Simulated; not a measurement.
## BP (F-43m): ε0 across the axis, mean against strain, fitted and tested on a withheld row

System: BP (F-43m), 1 B and 1 P in the cell. From the study “BP (F-43m): modes against biaxial strain in the (001) plane”.

Method: DFT PBE, scalar-relativistic, plane waves, PAW; PAW set soft_1. Settings shared by all rows: cutoff 420 eV. Only the zone centre was solved, so an instability at another wavevector cannot show here.

Stress is positive in compression; energies are extrapolated to zero smearing, and E0 is that at rest; the axis is the normal of the plane; the edges not held and the atoms are relaxed in each cell.

The table, with one value held back:

```csv
strain (%),"ε0 across the axis, mean"
-4,9.1134
-3,9.1298
-2,9.1595
-1,9.2020
0,?
1,9.3240
2,9.4042
3,9.4976
4,9.6049
```

Q: Choose a law, fit it, and give the withheld ε0 across the axis, mean (strain = 0 %).

**Law.** No simple law fixes how ε0 follows the strain; it is smooth while the state stays the same, so a cubic is fitted. In symbols, ε0 = c0 + c1 x + c2 x² + c3 x³, x in %.

**Fit.** Least squares on 8 rows gives c0 = 9.25632, c1 = 0.061076, c2 = 0.0064136 and c3 = 2.2980e-5.

```csv
strain (%),computed,fit,computed − fit
-4,9.1134,9.11316,0.00024
-3,9.1298,9.13019,-0.00039
-2,9.1595,9.15964,-0.00014
-1,9.2020,9.20163,0.00037
1,9.3240,9.32383,0.00017
2,9.4042,9.40431,-0.00011
3,9.4976,9.49789,-0.00029
4,9.6049,9.60471,0.00019
```

At zero strain ε0 changes by 0.66 % for each percent of strain.

**Prediction.** At strain = 0 % the law predicts 9.25632. The computed value is 9.2568, 0.00048 above the prediction (under 0.1 % of it). The row lies between fitted rows, so this is an interpolation. The miss is 1.9 times the rms residual of the fit, 0.00026.

Measured cost of this study's runs, whether or not they are used above (PBE, BP, 2 atoms, cutoff 420 eV), all on 4 threads of Arm Neoverse V2, shared host:

| run | k-mesh | runs | wall time |
| --- | --- | --- | --- |
| cell relaxation | 10×10×10 | 1 | 1.5 s |
| cell relaxation | 12×12×12 | 9 | 1.2 to 5.4 s each |
| DFPT phonons | 12×12×12 | 9 | 9.9 to 32 s each |

[Logs are printed without paths, hosts, clocks, repeated set-up lines and the standing remarks that a program may print on its own settings, such as how far it seeks lower states.]

[Hosts, paths, dates, database ids (printed as entryN), source tags and the programs' standing remarks are cut or masked in the printed files.]
